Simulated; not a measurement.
# What went wrong? bare LaP nanowire along [001] (32 atoms)

Program: an electronic-structure code. The cell: 16 La and 16 P.

input.yaml

```yaml
crystal:
  lattice:
    - [15.0125, 0.0, 0.0]
    - [0.0, 15.0125, 0.0]
    - [0.0, 0.0, 24.1]
  atoms:
    - { symbol: La, position: [0.40061, 0.39829, 0.9985] }
    - { symbol: P, position: [0.59974, 0.39885, 0.9998] }
    - { symbol: La, position: [0.60233, 0.60195, 0.99914] }
    - { symbol: P, position: [0.39925, 0.60134, 0.0006] }
    - { symbol: La, position: [0.60118, 0.39786, 0.12545] }
    - { symbol: P, position: [0.39892, 0.39844, 0.12506] }
    - { symbol: La, position: [0.39798, 0.59812, 0.12561] }
    - { symbol: P, position: [0.60052, 0.59886, 0.12513] }
    - { symbol: La, position: [0.40236, 0.39961, 0.24832] }
    - { symbol: P, position: [0.59981, 0.40217, 0.24953] }
    - { symbol: La, position: [0.60055, 0.59725, 0.24905] }
    - { symbol: P, position: [0.39961, 0.60008, 0.25094] }
    - { symbol: La, position: [0.60067, 0.3975, 0.37502] }
    - { symbol: P, position: [0.39903, 0.3992, 0.37563] }
    - { symbol: La, position: [0.40089, 0.59825, 0.37431] }
    - { symbol: P, position: [0.60094, 0.60037, 0.3762] }
    - { symbol: La, position: [0.40106, 0.40043, 0.50002] }
    - { symbol: P, position: [0.6, 0.39973, 0.49896] }
    [... 8 atom lines left out ...]
    - { symbol: La, position: [0.60104, 0.60217, 0.74958] }
    - { symbol: P, position: [0.39888, 0.59983, 0.74981] }
    - { symbol: La, position: [0.59994, 0.40193, 0.87573] }
    - { symbol: P, position: [0.397, 0.40095, 0.87459] }
    - { symbol: La, position: [0.40019, 0.60153, 0.87581] }
    - { symbol: P, position: [0.59991, 0.6006, 0.87561] }
kpoints:
  mp_grid: { grid: [1, 1, 1] }
hamiltonian:
  xc: pbe
scf:
  occupations: { method: fermi_dirac, width: 0.025 }
  max_iter: 50
output:
  forces: true
```

Command:

```
dft run input.yaml --threads 8 --pin off --max-ram 15872MiB --backend cpu --events-out ev --progress --plain --runs-dir out
```

Numbers of over 12 decimals in the logs are rounded to 6 here.

Log:

```text
Engine: dft, x86_64-unknown-linux-gnu
Pseudopotentials: kind: paw
Pseudopotential: La, paw, valence charge 11, recommended cutoff 420 eV (normal), La.paw
Pseudopotential: P, paw, valence charge 5, recommended cutoff 420 eV (normal), P.paw
[... 5 lines on functional and potentials left out ...]
Crystal: 32 atoms, lattice volume = 5431.541 Å³
Basis set: ecut = 420 eV, 106057 PW (Γ), exchange–correlation on 216×216×324 points (8 copies of the dense FFT grid, shifted against one another)
Bands: 160, of which v1, the nominal top of the filled ones, is band 128 counted from 1 (127 counted from 0)
Symmetry: 1 space group operations
Space group: P1 (ITA 1), of the structure as read, at distance tolerance 1.8e-4 Å
k-points: 1
[... 5 lines on functional and potentials left out ...]
Initial density: superposition of atomic densities (neutral atoms: chi_scale 0, normalization atom), corrected by the library's trained network
Initial wavefunctions: pseudopotential atomic-orbital guess
Functional: x = pbe(κ = 0.804, μ = 0.219515), c = pbe(β = 0.066725)
SCF iter   1: F=—  HF=-148493.828247 eV  |F-HF|=—  |Δ(HF+E_count)|=         —  Δρ=1.13e0  dr2=1.92e5  ethr=1.77e-3  ⟨swp⟩=77.0  Hψ=8603  notcnv=1  defer=60
preconditioner: auto → Resta (q_TF=auto, 1.640 Å⁻¹)  ε∞=1.0  [insulator: Δε(μ)=0.237 eV  Ē_g=18.831 eV  σ=0.025 eV  W_gap=0.98  n_scr=408 (ndim 8)  ℏωp=2.3 eV  f_vac=0.465  D(μ)=1.37/eV (n_scr^D=0)  ε∞_Penn≈1.0  vacuum switching on, ρ_ref=2.6e-2 e/Å³]
SCF iter   2: F=—  HF=-168903.337925 eV  |F-HF|=—  |Δ(HF+E_count)|=    2.04e4  Δρ=6.54e-1  dr2=1.18e5  ethr=1.77e-3  ⟨swp⟩=46.0  Hψ=10015  notcnv=129  defer=31
SCF iter   3: F=—  HF=-124416.786524 eV  |F-HF|=—  |Δ(HF+E_count)|=    4.45e4  Δρ=4.76e-1  dr2=3.65e4  ethr=1.77e-3  ⟨swp⟩=46.0  Hψ=9226  notcnv=128  defer=20
automatic band count: iteration 3 solves 148 bands in place of 160: the levels show a gap, and the empty bands left out lie too high to hold charge; the band table lists the bands solved (type scf.n_extra_bands for more)
SCF iter   4: F=—  HF=-115705.076335 eV  |F-HF|=—  |Δ(HF+E_count)|=    8.71e3  Δρ=2.91e-1  dr2=3.53e4  ethr=1.77e-3  ⟨swp⟩=46.0  Hψ=9201  notcnv=98  defer=20
SCF iter   5: F=—  HF=-115813.841105 eV  |F-HF|=—  |Δ(HF+E_count)|=    1.09e2  Δρ=4.18e-1  dr2=6.25e4  ethr=1.77e-3  ⟨swp⟩=35.0  Hψ=5415  notcnv=0  defer=20
SCF iter   6: F=—  HF=-109546.481533 eV  |F-HF|=—  |Δ(HF+E_count)|=    6.27e3  Δρ=3.99e-1  dr2=3.11e4  ethr=1.77e-3  ⟨swp⟩=28.0  Hψ=5635  notcnv=0  defer=17
SCF iter   7: F=—  HF=-108415.586781 eV  |F-HF|=—  |Δ(HF+E_count)|=    1.13e3  Δρ=2.71e-1  dr2=3.79e4  ethr=1.77e-3  ⟨swp⟩=32.0  Hψ=2739  notcnv=0  defer=25
automatic band count: iteration 7 solves 160 bands in place of 148: the levels no longer show a gap clear of their residuals, so the SCF keeps every band
SCF iter   8: F=—  HF=-108265.330672 eV  |F-HF|=—  |Δ(HF+E_count)|=    1.50e2  Δρ=2.75e-1  dr2=3.93e4  ethr=1.77e-3  ⟨swp⟩=36.0  Hψ=5178  notcnv=0  defer=24
SCF iter   9: F=—  HF=-106399.040190 eV  |F-HF|=—  |Δ(HF+E_count)|=    1.87e3  Δρ=2.71e-1  dr2=1.82e4  ethr=1.77e-3  ⟨swp⟩=25.0  Hψ=3324  notcnv=0  defer=23
[...]
SCF iter  43: F=—  HF=-105156.164574 eV  |F-HF|=—  |Δ(HF+E_count)|=   2.57e-4  Δρ=1.72e-4  dr2=9.43e-4  ethr=5.31e-7  ⟨swp⟩=4.0  Hψ=298  notcnv=0  defer=16
SCF iter  44: F=—  HF=-105156.164760 eV  |F-HF|=—  |Δ(HF+E_count)|=   1.85e-4  Δρ=1.56e-4  dr2=5.15e-4  ethr=3.68e-7  ⟨swp⟩=4.0  Hψ=205  notcnv=0  defer=15
SCF iter  45: F=—  HF=-105156.164983 eV  |F-HF|=—  |Δ(HF+E_count)|=   2.24e-4  Δρ=1.55e-4  dr2=1.20e-3  ethr=2.01e-7  ⟨swp⟩=4.0  Hψ=319  notcnv=0  defer=17
SCF iter  46: F=—  HF=-105156.165140 eV  |F-HF|=—  |Δ(HF+E_count)|=   1.57e-4  Δρ=1.30e-4  dr2=5.34e-4  ethr=2.01e-7  ⟨swp⟩=5.0  Hψ=326  notcnv=0  defer=14
SCF iter  47: F=—  HF=-105156.165318 eV  |F-HF|=—  |Δ(HF+E_count)|=   1.78e-4  Δρ=1.99e-4  dr2=2.95e-3  ethr=2.01e-7  ⟨swp⟩=4.0  Hψ=196  notcnv=0  defer=14  recentre
SCF iter  48: F=—  HF=-105156.166798 eV  |F-HF|=—  |Δ(HF+E_count)|=   1.48e-3  Δρ=8.79e-5  dr2=1.15e-4  ethr=2.01e-7  ⟨swp⟩=51.0  Hψ=2553  notcnv=0
SCF iter  49: F=—  HF=-105156.166906 eV  |F-HF|=—  |Δ(HF+E_count)|=   1.09e-4  Δρ=8.78e-5  dr2=1.21e-4  ethr=4.49e-8  ⟨swp⟩=2.0  Hψ=428  notcnv=0
SCF iter  50: F=—  HF=-105156.167115 eV  |F-HF|=—  |Δ(HF+E_count)|=   2.09e-4  Δρ=1.73e-4  dr2=1.59e-3  ethr=4.49e-8  ⟨swp⟩=2.0  Hψ=538  notcnv=0  recentre
Error: did not converge after 50 iterations: dr2 = 1.59e-3 (threshold 1.00e-7), under the density mixer `msr1`, which `scf.mixing.algorithm: auto` chose by the deck's other keys (type `scf.mixing.algorithm: msr1` to keep it); raise `scf.max_iter`, [...]
```

Run time: 81 s. Hardware: 8 threads of AMD EPYC 9R45, shared host; peak memory 4.1 GiB.

The column dr2 measures how far the density is from self-consistency, as an energy; F and HF (Harris–Foulkes) agree once it is small.

Q: Name the fault and the fix.

Atoms that overlap: crystal.atoms[21].position = [0.40611112, 0.59969, 0.62461].

The fix is to restore the position.

The run ended unconverged.

[Logs are printed without paths, hosts, clocks, repeated set-up lines and the standing remarks that a program may print on its own settings, such as how far it seeks lower states.]

[Hosts, paths, dates, database ids (printed as entryN), source tags and the programs' standing remarks are cut or masked in the printed files.]
